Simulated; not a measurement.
**PbS (Galena, Fm-3m): phonons and vibrational spectra**

How does PbS (Galena, Fm-3m) vibrate, and is this structure a minimum?

Method: DFT PBE, scalar-relativistic, plane waves, PAW; PAW set soft_1.

The database entry behind the starting cell differs from later determinations by our own check (about 0.1 % short), so it need not match the best structure at ambient conditions.

## 1. The starting structure

The structure is cubic, space group Fm-3m (No. 225). The conventional cell has a = 5.931 Å, b = 5.931 Å, c = 5.931 Å, α = 90.00°, β = 90.00°, γ = 90.00°. Nearest to Pb lie 6 S at 2.97 Å. Nearest to S lie 6 Pb at 2.97 Å. Farther neighbours and most contacts between anions are not listed.

## 2. Bringing the structure to rest

The cell and atoms are relaxed, since residual forces and stress would shift the frequencies.

File input.yaml:

```yaml
crystal:
  lattice:
    - [0.0, 2.96575, 2.96575]
    - [2.96575, 0.0, 2.96575]
    - [2.96575, 2.96575, 0.0]
  atoms:
    - { symbol: Pb, position: [0.0, 0.0, 0.0] }
    - { symbol: S, position: [0.5, 0.5, 0.5] }
kpoints:
  mp_grid: { grid: [10, 10, 10] }
hamiltonian:
  xc: pbe
  pseudopotentials: { kind: paw, paw: { folder: soft_1 } }
scf:
  occupations: { method: gaussian, width: 0.02 }
output:
  forces: true
  stress: true
  eigenvalues: true
  write_density: true
  write_potential: true
  elf: true
  volumetric_format: npy
relax:
  adjacent_minimum: "off"
  f_tol: 0.005
  max_steps: 80
  cell: { stress_tol: 0.05 }
```

Command:

```
> dft run input.yaml --threads 4 --pin off --max-ram 7168MiB --backend cpu --events-out ev --progress --plain --runs-dir out
```

Numbers of over 12 decimals in the logs are rounded to 6 here.

What it wrote:

```text
Engine: dft, x86_64-unknown-linux-gnu
Pseudopotentials: kind: paw
Pseudopotential: Pb, paw, valence charge 14, recommended cutoff 420 eV (normal), soft_1/Pb.paw
Pseudopotential: S, paw, valence charge 6, recommended cutoff 420 eV (normal), soft_1/S.paw
Functional definition: PBE
  parameter kappa = 0.804
  parameter beta = 0.066725
  exchange = pbe_x(kappa = kappa, mu = beta*pi^2/3)
  correlation = pbe_c(beta = beta)
Crystal: 2 atoms, lattice volume = 52.172 Å³
Basis set: ecut = 420 eV, 965 PW (Γ), exchange–correlation on 60×60×60 points (8 copies of the dense FFT grid, shifted against one another)
Bands: 14, of which v1, the nominal top of the filled ones, is band 10 counted from 1 (9 counted from 0)
Symmetry: 48 space group operations
Space group: Fm-3m (ITA 225), of the structure as read, at distance tolerance 3.7e-5 Å
k-points: 47 of 1000
Non-local potential: Pb, projectors of the file, l = 0: 2, l = 1: 2, l = 2: 2, l = 3: 1
Non-local potential: S, projectors of the file, l = 0: 2, l = 1: 2, l = 2: 1
PAW form: soft (Blöchl's): semilocal exchange-correlation on the pseudo side does not see the compensation charge
PAW one-centre angular grid: Pb, 590 points (default); XC on 64 Gauss nodes
PAW one-centre angular grid: S, 110 points (default); XC on 64 Gauss nodes
Initial density: superposition of atomic densities (chi_scale 0.1, normalization cell, long waves kept (reshape's long-wave potential 0.00 eV rms))
Initial wavefunctions: pseudopotential atomic-orbital guess
Functional: x = pbe(κ = 0.804, μ = 0.219515), c = pbe(β = 0.066725)
SCF iter   1: F=—  HF=-12812.264608 eV  |F-HF|=—  |Δ(HF+E_count)|=         —  Δρ=3.11e-2  dr2=1.12e0  ethr=3.10e-3  ⟨swp⟩=7.3  Hψ=4374  notcnv=0
preconditioner: auto → none  [insulator: Δε(μ)=0.743 eV  Ē_g=15.323 eV  σ=0.020 eV  W_gap=1.00  n_scr=14 (ndim 8)  ℏωp=23.0 eV  f_vac=0.000  D(μ)=0.00/eV (n_scr^D=0)  ε∞_Penn≈3.3]
SCF iter   2: F=—  HF=-12812.017521 eV  |F-HF|=—  |Δ(HF+E_count)|=   2.47e-1  Δρ=1.36e-2  dr2=1.88e-1  ethr=3.10e-3  ⟨swp⟩=2.3  Hψ=1258  notcnv=0
SCF iter   3: F=—  HF=-12811.976287 eV  |F-HF|=—  |Δ(HF+E_count)|=   4.12e-2  Δρ=2.00e-3  dr2=1.69e-3  ethr=9.40e-4  ⟨swp⟩=2.9  Hψ=1062  notcnv=0
SCF iter   4: F=—  HF=-12811.976512 eV  |F-HF|=—  |Δ(HF+E_count)|=   2.25e-4  Δρ=5.41e-4  dr2=9.15e-5  ethr=8.47e-6  ⟨swp⟩=2.0  Hψ=1686  notcnv=0
SCF iter   5: F=—  HF=-12811.976518 eV  |F-HF|=—  |Δ(HF+E_count)|=   5.41e-6  Δρ=1.18e-4  dr2=2.27e-6  ethr=4.58e-7  ⟨swp⟩=2.1  Hψ=1101  notcnv=0
SCF iter   6: F=-12811.976523 eV  HF=-12811.976523 eV  |F-HF|=5.70e-9  |Δ(HF+E_count)|=   5.51e-6  Δρ=6.32e-6  dr2=2.37e-8  ethr=5.00e-10  ⟨swp⟩=12.3  Hψ=5866  notcnv=0
SCF 1 converged in 6 iterations: F = -12811.976523 eV  dr2 = 2.37e-8
  Residual-converged pass: ⟨swp⟩=1.1  Hψ=850  notcnv=0  max |occ|·‖R‖ = 6.8e-9 eV (tolerance 1.0e-8 eV)  dr2=2.37e-8  dr2_onsite=4.42e-9  max |Δocc| = 1.1e-45
  greatest PAW one-centre occupation: 0.982 electrons in one spin orbital (limit 2), on the Pb atom at site 0 (counted from 0), in its partial waves of l = 2
relax step   1: F+E_penalty+E_count = -12811.97652308 eV  Δ(F+E_penalty+E_count) = +0.000e0 eV  max|allowed force component| = 7.231e-30 eV/Å  Δτ_max = 0.0000 Å  P = +2.241 GPa  Ω = 52.172 Å³  (6 SCF iters, dr2 threshold 1.00e-7 eV, accepted)
Crystal: 2 atoms, lattice volume = 55.446 Å³
Basis set: ecut = 420 eV, 1067 PW (Γ), exchange–correlation on 60×60×60 points (8 copies of the dense FFT grid, shifted against one another)
Initial density: handed on by an earlier stage of this run
Initial wavefunctions: those handed on with the density
iter 1 solved again at ethr=7.25e-6 eV; its pass at ethr=3.10e-3 eV (dr2=1.45e-3 eV) is discarded
SCF iter   1: F=—  HF=-12811.985564 eV  |F-HF|=—  |Δ(HF+E_count)|=         —  Δρ=1.22e-3  dr2=1.22e-3  ethr=7.25e-6  ⟨swp⟩=2.5  Hψ=5670  notcnv=0
preconditioner: auto → none  [insulator: Δε(μ)=0.573 eV  Ē_g=15.265 eV  σ=0.020 eV  W_gap=1.00  n_scr=14 (ndim 8)  ℏωp=22.3 eV  f_vac=0.007  D(μ)=0.00/eV (n_scr^D=0)  ε∞_Penn≈3.1]
SCF iter   2: F=—  HF=-12811.985700 eV  |F-HF|=—  |Δ(HF+E_count)|=   1.35e-4  Δρ=6.36e-4  dr2=2.72e-4  ethr=6.09e-6  ⟨swp⟩=2.6  Hψ=883  notcnv=0
SCF iter   3: F=—  HF=-12811.985822 eV  |F-HF|=—  |Δ(HF+E_count)|=   1.22e-4  Δρ=1.22e-4  dr2=7.59e-6  ethr=1.36e-6  ⟨swp⟩=2.1  Hψ=953  notcnv=0
SCF iter   4: F=—  HF=-12811.985822 eV  |F-HF|=—  |Δ(HF+E_count)|=   6.94e-8  Δρ=2.65e-5  dr2=4.49e-7  ethr=3.79e-8  ⟨swp⟩=2.0  Hψ=1102  notcnv=0
iter 5 did not close the SCF: its close was put off for the readings that it lacked (scf_convergence_deferred on its scf_iter line)
SCF iter   5: F=-12811.985822 eV  HF=-12811.985822 eV  |F-HF|=4.81e-9  |Δ(HF+E_count)|=   3.17e-7  Δρ=3.19e-6  dr2=4.35e-9  ethr=2.25e-9  ⟨swp⟩=2.0  Hψ=883  notcnv=0
SCF iter   6: F=-12811.985822 eV  HF=-12811.985822 eV  |F-HF|=2.22e-10  |Δ(HF+E_count)|=   6.42e-9  Δρ=5.57e-7  dr2=9.24e-11  ethr=2.17e-11  ⟨swp⟩=6.0  Hψ=3805  notcnv=0
SCF 2 converged in 6 iterations: F = -12811.985822 eV  dr2 = 9.24e-11
  greatest PAW one-centre occupation: 0.981 electrons in one spin orbital (limit 2), on the Pb atom at site 0 (counted from 0), in its partial waves of l = 2
relax step   2: F+E_penalty+E_count = -12811.98582217 eV  Δ(F+E_penalty+E_count) = -9.299e-3 eV  max|allowed force component| = 4.125e-30 eV/Å  Δτ_max = 0.0000 Å  P = -1.104 GPa  Ω = 55.446 Å³  energy of the carried Pulay correction = -4.816e-4 eV  (6 SCF iters, dr2 threshold 2.00e-7 eV, accepted)
Crystal: 2 atoms, lattice volume = 54.321 Å³
iter 1 solved again at ethr=1.02e-6 eV; its pass at ethr=3.10e-3 eV (dr2=2.05e-4 eV) is discarded
SCF iter   1: F=—  HF=-12811.990173 eV  |F-HF|=—  |Δ(HF+E_count)|=         —  Δρ=4.06e-4  dr2=1.31e-4  ethr=1.02e-6  ⟨swp⟩=3.0  Hψ=5297  notcnv=0
preconditioner: auto → none  [insulator: Δε(μ)=0.504 eV  Ē_g=15.336 eV  σ=0.020 eV  W_gap=1.00  n_scr=14 (ndim 8)  ℏωp=22.5 eV  f_vac=0.000  D(μ)=0.00/eV (n_scr^D=0)  ε∞_Penn≈3.2]
SCF iter   2: F=—  HF=-12811.990177 eV  |F-HF|=—  |Δ(HF+E_count)|=   4.62e-6  Δρ=2.10e-4  dr2=2.84e-5  ethr=6.57e-7  ⟨swp⟩=1.9  Hψ=823  notcnv=0
SCF iter   3: F=—  HF=-12811.990188 eV  |F-HF|=—  |Δ(HF+E_count)|=   1.07e-5  Δρ=3.26e-5  dr2=5.76e-7  ethr=1.42e-7  ⟨swp⟩=2.3  Hψ=919  notcnv=0
iter 4 did not close the SCF: its close was put off for the readings that it lacked (scf_convergence_deferred on its scf_iter line)
SCF iter   4: F=-12811.990188 eV  HF=-12811.990188 eV  |F-HF|=1.32e-8  |Δ(HF+E_count)|=   2.32e-7  Δρ=8.75e-6  dr2=4.18e-8  ethr=2.88e-9  ⟨swp⟩=2.0  Hψ=1110  notcnv=0
iter 5 did not close the SCF: its close was put off for the readings that it lacked (scf_convergence_deferred on its scf_iter line)
SCF iter   5: F=-12811.990188 eV  HF=-12811.990188 eV  |F-HF|=2.15e-10  |Δ(HF+E_count)|=   2.65e-8  Δρ=7.16e-7  dr2=1.62e-10  ethr=2.09e-10  ⟨swp⟩=2.2  Hψ=930  notcnv=0
SCF iter   6: F=-12811.990188 eV  HF=-12811.990188 eV  |F-HF|=1.09e-11  |Δ(HF+E_count)|=  3.31e-10  Δρ=1.44e-7  dr2=6.91e-12  ethr=1.00e-12  ⟨swp⟩=5.2  Hψ=3337  notcnv=0
SCF 3 converged in 6 iterations: F = -12811.990188 eV  dr2 = 6.91e-12
relax step   3: F+E_penalty+E_count = -12811.99018817 eV  Δ(F+E_penalty+E_count) = -4.366e-3 eV  max|allowed force component| = 1.381e-30 eV/Å  Δτ_max = 0.0000 Å  P = -0.075 GPa  Ω = 54.321 Å³  energy of the carried Pulay correction = -3.195e-4 eV  (6 SCF iters, dr2 threshold 2.00e-7 eV, accepted)
[...]
relax step   4: F+E_penalty+E_count = -12811.99021691 eV  Δ(F+E_penalty+E_count) = -2.874e-5 eV  max|allowed force component| = 2.975e-30 eV/Å  Δτ_max = 0.0000 Å  P = -0.003 GPa  Ω = 54.247 Å³  energy of the carried Pulay correction = -3.087e-4 eV  (6 SCF iters, accepted)
Initial wavefunctions: pseudopotential atomic-orbital guess (no wavefunctions were taken with the density)
iter 1 solved again at ethr=3.83e-7 eV; its pass at ethr=3.10e-3 eV (dr2=7.66e-5 eV) is discarded
SCF iter   1: F=—  HF=-12811.990515 eV  |F-HF|=—  |Δ(HF+E_count)|=         —  Δρ=6.11e-5  dr2=3.17e-7  ethr=3.83e-7  ⟨swp⟩=4.1  Hψ=6527  notcnv=0
SCF iter   2: F=—  HF=-12811.990520 eV  |F-HF|=—  |Δ(HF+E_count)|=   5.27e-6  Δρ=2.89e-5  dr2=5.71e-8  ethr=1.59e-9  ⟨swp⟩=2.0  Hψ=1112  notcnv=0
SCF iter   3: F=—  HF=-12811.990522 eV  |F-HF|=—  |Δ(HF+E_count)|=   1.59e-6  Δρ=5.74e-6  dr2=2.16e-9  ethr=2.86e-10  ⟨swp⟩=2.7  Hψ=1082  notcnv=0
SCF iter   4: F=—  HF=-12811.990522 eV  |F-HF|=—  |Δ(HF+E_count)|=   6.45e-8  Δρ=4.32e-7  dr2=3.77e-11  ethr=1.08e-11  ⟨swp⟩=2.0  Hψ=1122  notcnv=0
iter 5 did not close the SCF: its close was put off for the readings that it lacked (scf_convergence_deferred on its scf_iter line)
SCF iter   5: F=-12811.990522 eV  HF=-12811.990522 eV  |F-HF|=5.46e-12  |Δ(HF+E_count)|=  1.46e-10  Δρ=1.84e-8  dr2=9.32e-14  ethr=1.00e-12  ⟨swp⟩=1.1  Hψ=661  notcnv=0
SCF iter   6: F=-12811.990522 eV  HF=-12811.990522 eV  |F-HF|=3.64e-12  |Δ(HF+E_count)|=  3.64e-12  Δρ=4.13e-9  dr2=8.55e-15  ethr=1.00e-12  ⟨swp⟩=4.4  Hψ=2671  notcnv=0
SCF 5 converged in 6 iterations: F = -12811.990522 eV  dr2 = 8.55e-15
relax step   5: F+E_penalty+E_count = -12811.99052206 eV  Δ(F+E_penalty+E_count) = -3.052e-4 eV  max|allowed force component| = 2.202e-30 eV/Å  Δτ_max = 0.0000 Å  P = -0.002 GPa  Ω = 54.247 Å³  stress off target by 2.19e-3 GPa  SCF on the basis re-selected at this cell (its energy is not comparable with the rows above)  (6 SCF iters)
basis re-selected at this cell: Δ(F+E_penalty+E_count) = -3.052e-4 eV, ΔP = +0.000 GPa vs the last step (what re-selecting the basis moved, of the pressure what is left beyond the Pulay correction that the steps carried, after the strain that the cell walked since its last selection, with what the two solves' SCF thresholds leave and, on support functions, any second-order correction that the steps lacked; it is no m [...]
SCF converged after 6 iterations
Free energy (F): -12811.990522 eV
Harris-Foulkes:  -12811.990522 eV  (|F-HF|=3.64e-12)
Internal energy: -12811.990522 eV  (E = F + TS)
E sigma→0 (E₀):  -12811.990522 eV
Fermi energy:    8.170031 eV
--- Per-component energies (eV) ---
  E_band       = -62.522884
  E_kinetic    = 396.011031
  E_local      = -1216.731269  (includes V_loc(G=0)·N_el)
  E_nonlocal   = 339.388764
  E_hartree    = 457.077440
  E_xc         = -295.269985
  E_vxc        = -221.063053  (∫ρ·V_xc dr)
  E_paw        = -10998.662373  (= ΣΔE_a)
  E_vpaw       = -274.283228  (= ΣTr[D̂ρ^β])
  E_aug_tail   = -0.000007  (compensation charges beyond the density's cutoff)
  E_ewald      = -1493.804122
  E_smearing   = -0.000000  (= −TS)
  E_closure    = 0.000000  (closes the sum)
  Σ components = -12811.990522   (vs F -12811.990522, Δ=0.00e0)
--- Forces (eV/Å), atoms counted from 1 ---
  atom   1  Pb    -0.00000000     0.00000000     0.00000000
  atom   2  S      0.00000000    -0.00000000     0.00000000
  max |Σ_I F_I| component: 2.96e-30 eV/Å
--- Stress (GPa, compression-positive) ---
       -0.002191       0.000000       0.000000
       -0.000000      -0.002191       0.000000
       -0.000000       0.000000      -0.002191
  P = ⅓ Tr σ = -0.0022 GPa (-0.022 kbar)
--- Band table (eV; the first three rows and the last of 47) ---
  k-point 0: bands = [... 6 lower, 1.8528, 5.9772, 5.9772, 5.9772, 13.0598, 13.0598, 13.0598, 14.7606]
  k-point 1: bands = [... 6 lower, 1.5928, 6.0020, 6.0020, 6.1693, 12.2333, 12.5591, 12.5591, 14.7180]
  k-point 2: bands = [... 6 lower, 0.9629, 6.0744, 6.0744, 6.6073, 10.9282, 11.6417, 11.6417, 14.7209]
  k-point 46: bands = [... 6 lower, 0.2028, 3.5855, 4.0910, 6.7034, 10.5540, 12.3951, 12.8376, 15.2294]
--- Relaxed structure (4 steps of the walk, 4 accepted, 1 SCFs on fresh bases) ---
  F+E_penalty+E_count = -12811.99052206 eV   max|allowed force component| = 2.202e-30 eV/Å   (the final SCF, on the basis selected at the relaxed cell)
  cell:  # Å, volume = 54.2471 Å³
    - [0, 3.004568, 3.004568]
    - [3.004568, 0, 3.004568]
    - [3.004568, 3.004568, 0]
  atoms:
    - { symbol: Pb, position: [0, 0, 0] }
    - { symbol: S, position: [0.5, 0.5, 0.5] }
```

Wall time 10 s (4 threads of Intel Xeon at 2.50GHz (Skylake/Cascade Lake), shared host); peak memory 0.38 GiB.

Relaxation path:

```tsv
step	energy less that of the first step (eV)	largest force component (eV/Å)	pressure (GPa)	volume (Å³)
1	0.0000	0.0000	2.24	52.17
2	-0.0093	0.0000	-1.10	55.45
3	-0.0137	0.0000	-0.07	54.32
4	-0.0137	0.0000	0.00	54.25
5*	-0.0140	0.0000	0.00	54.25
```

Relaxation steps marked * repeat the geometry before them on a plane-wave basis chosen anew for their cell, so energy and pressure can jump there.

Forces are held to the 48 operations that the run works with; a distortion that breaks them can't arise in this run.

```tsv
conventional cell, symmetrised	before	after	change
a (Å)	5.931	6.009	+1.3 %
b (Å)	5.931	6.009	+1.3 %
c (Å)	5.931	6.009	+1.3 %
volume (Å³/atom)	26.09	27.12	+4.0 %
```

The relaxed structure:

```xyz
2
Lattice="0.0000 3.0046 3.0046 3.0046 0.0000 3.0046 3.0046 3.0046 0.0000" Properties=species:S:1:pos:R:3 pbc="T T T"
Pb    0.0000    0.0000    0.0000
S     3.0046    3.0046    3.0046
```

This step gave:

* pressure: -0.002191 GPa
* gap on the k-mesh: 0.5006 eV
* volume per atom: 27.12 Å³
* direct gap on mesh: 0.5006 eV

Electrostatic potential energy in the ac plane of the conventional cell at fractional y = 0.000, with atoms of Pb and S within 0.2 Å of it. With pseudopotentials it is smooth inside the atoms' cores, unlike the true potential.

Ten even steps from '_' (-34 eV) to '@' (11 eV), each cell a mean:
```
..__::##@@@@++__..__::%%@@%%++____
__..++%%@@@@%%==..::**@@@@@@##::__
==**%%@@@@@@@@%%##%%@@@@@@@@%%##++
%%@@@@@@@@@@@@@@@@@@@@@@@@@@@@@@%%
@@@@@@@@@@@@@@@@%%%%@@@@@@@@@@@@@@
##%%@@@@@@@@%%**==++##%%@@@@@@@@%%
..==%%@@@@%%++..____::##@@@@@@**::
..__++@@@@##::__..____++%%@@%%::__
::__++@@@@##..__....__==%%@@##....
__..##@@@@%%--______..**@@@@%%==__
++##@@@@@@%%**--..::++%%@@@@@@%%++
@@@@@@@@@@@@%%%%####%%@@@@@@@@@@@@
@@@@@@@@@@@@@@@@@@@@@@@@@@@@@@@@@@
##%%@@@@@@@@@@@@@@@@@@@@@@@@@@%%##
..--##@@@@@@@@##++++%%@@@@@@%%++::
____--%%@@@@##..____==%%@@@@**..__
..__..##@@@@++__::....##@@%%==__..
```
Columns run along a (6.0 Å; values clipped at the 3rd and 97th percentile), rows up along c (6.0 Å), edges of the conventional cell, whose origin can differ from the input's. Atoms in or near the plane, at fractional coordinates: Pb at (0.00, 0.00), Pb at (0.50, 0.50), S at (0.50, 0.00), S at (0.00, 0.50).

Valence density in the ac plane of the conventional cell at fractional y = 0.000, with atoms of Pb and S within 0.2 Å of it. It is the smooth field of the valence electrons, not physical close to the nuclei.

Ten steps, logarithmic in the rise over the least value, from '_' (0.0 e/Å³) to '@' (7.5 e/Å³), each cell a mean:
```
@@%%**--::--++++==++++==::::++##@@
%%##==::..::==++++++==--::..--**##
++==::..__..::======--::..__::--++
::::..______..::::::::..______..::
::::..______..::::::..______..::::
==--::..__..::==++==--::__..::--==
++++==::..::==##%%##**--..::--==++
==++++--::--**%%@@@@##==::::==++++
--++++--::--**@@@@@@%%++::::==++==
++++==--::--++%%@@%%##==::::==++++
++==--::..::--++****==::....::==++
----::______::------::..____..::--
::::..______..::::::..________..::
----..______::------::..____..::--
**++--....::--==++++==::....::==**
%%%%++--::--==++++++++--::::==##%%
@@%%**--::--++++--==++==::::++%%@@
```
Columns run along a (6.0 Å), rows up along c (6.0 Å), edges of the conventional cell, whose origin can differ from the input's. Atoms in or near the plane, at fractional coordinates: Pb at (0.00, 0.00), Pb at (0.50, 0.50), S at (0.50, 0.00), S at (0.00, 0.50).

ELF in the ac plane of the conventional cell at fractional y = 0.000, with atoms of Pb and S within 0.2 Å of it. It is the smooth field of the valence electrons, not physical close to the nuclei.

Ten even steps from '_' (0.02) to '@' (0.84), each cell a mean:
```
__::==----##@@**..==@@@@++::==--__
--====::::**@@@@%%@@@@%%==::--++--
====--....==##@@@@@@%%**::..::--==
::::..____..--==++++==::____..::::
++==--..____..::::::::..____::==++
@@@@##==....--======--::..::**%%@@
%%@@@@**::::====--==++--::==%%@@@@
::**@@##----==::__..====::++@@@@==
__++@@##----==..____--==::++@@%%..
++%%@@##::--==--..::====::==@@@@**
@@@@%%++::::==========--..--##@@@@
####++::__..::------::..__..==**##
--::::______::::----::..____..::--
----::..__::++######**==..__..::--
======::::++%%@@@@@@@@##--..--====
..--==--::##@@%%++**@@@@==::====::
__..==----##@@++__::%%@@++::==--__
```
Columns run along a (6.0 Å), rows up along c (6.0 Å), edges of the conventional cell, whose origin can differ from the input's. Atoms in or near the plane, at fractional coordinates: Pb at (0.00, 0.00), Pb at (0.50, 0.50), S at (0.50, 0.00), S at (0.00, 0.50).

In this step the volume went from 26.09 to 27.12 Å³/atom.

## 3. Relaxing to small forces for the phonons

Phonons need a cell at rest on their own settings, so the relaxation is repeated with tight tolerances on forces and stress on the k mesh and occupations of the first response run.

input.yaml, the sections that differ from step 2:

```yaml
crystal:
  lattice:
    - [0.0, 3.0045684601, 3.0045684601]
    - [3.0045684601, 0.0, 3.0045684601]
    - [3.0045684601, 3.0045684601, 0.0]
  atoms:
    - { symbol: Pb, position: [0.0, 0.0, 0.0] }
    - { symbol: S, position: [0.5, 0.5, 0.5] }
scf:
  occupations: { method: fixed }
output:
  forces: true
  stress: true
  eigenvalues: true
relax:
  adjacent_minimum: "off"
  f_tol: 0.001
  max_steps: 60
  cell: { stress_tol: 0.01 }
# kpoints, hamiltonian: as in step 2
```

What it wrote:

```text
[...]
Crystal: 2 atoms, lattice volume = 54.247 Å³
Basis set: ecut = 420 eV, 1067 PW (Γ), exchange–correlation on 60×60×60 points (8 copies of the dense FFT grid, shifted against one another)
Bands: 14, of which v1, the nominal top of the filled ones, is band 10 counted from 1 (9 counted from 0)
Symmetry: 48 space group operations
[...]
k-points: 47 of 1000
[...]
k-point 46: bands = [... 6 lower, 0.2028, 3.5855, 4.0910, 6.7034, 10.5540, 12.3951, 12.8376, 15.2294]
--- Relaxed structure (1 steps of the walk, 1 accepted, 1 SCFs on fresh bases) ---
[...]
cell:  # Å, volume = 54.2471 Å³
    - [0.0, 3.0045684601, 3.0045684601]
    - [3.0045684601, 0.0, 3.0045684601]
    - [3.0045684601, 3.0045684601, 0.0]
  atoms:
    - { symbol: Pb, position: [0.0, 0.0, 0.0] }
    - { symbol: S, position: [0.5, 0.5, 0.5] }
[key lines of the parts left out:]
SCF converged after 6 iterations
Free energy (F): -12811.990522 eV
Fermi energy:    7.919734 eV
P = ⅓ Tr σ = -0.0022 GPa (-0.022 kbar)
```

The job ended after 5.4 s (4 threads; peak memory 0.36 GiB; 11 s of CPU time).

Little changed from the start: no atom moved by 0.005 Å and no cell edge by 0.1 %.

This step gave:

```
pressure : -0.002190 GPa
```

The forces vanish by symmetry and the pressure is -0.002 GPa, within the tolerances set. The cell now holds 27.12 Å³/atom.

(Part 1 of 2 ends here.)

[Logs are printed without paths, hosts, clocks, repeated set-up lines and the standing remarks that a program may print on its own settings, such as how far it seeks lower states.]

[Hosts, paths, dates, database ids (printed as entryN), source tags and the programs' standing remarks are cut or masked in the printed files.]
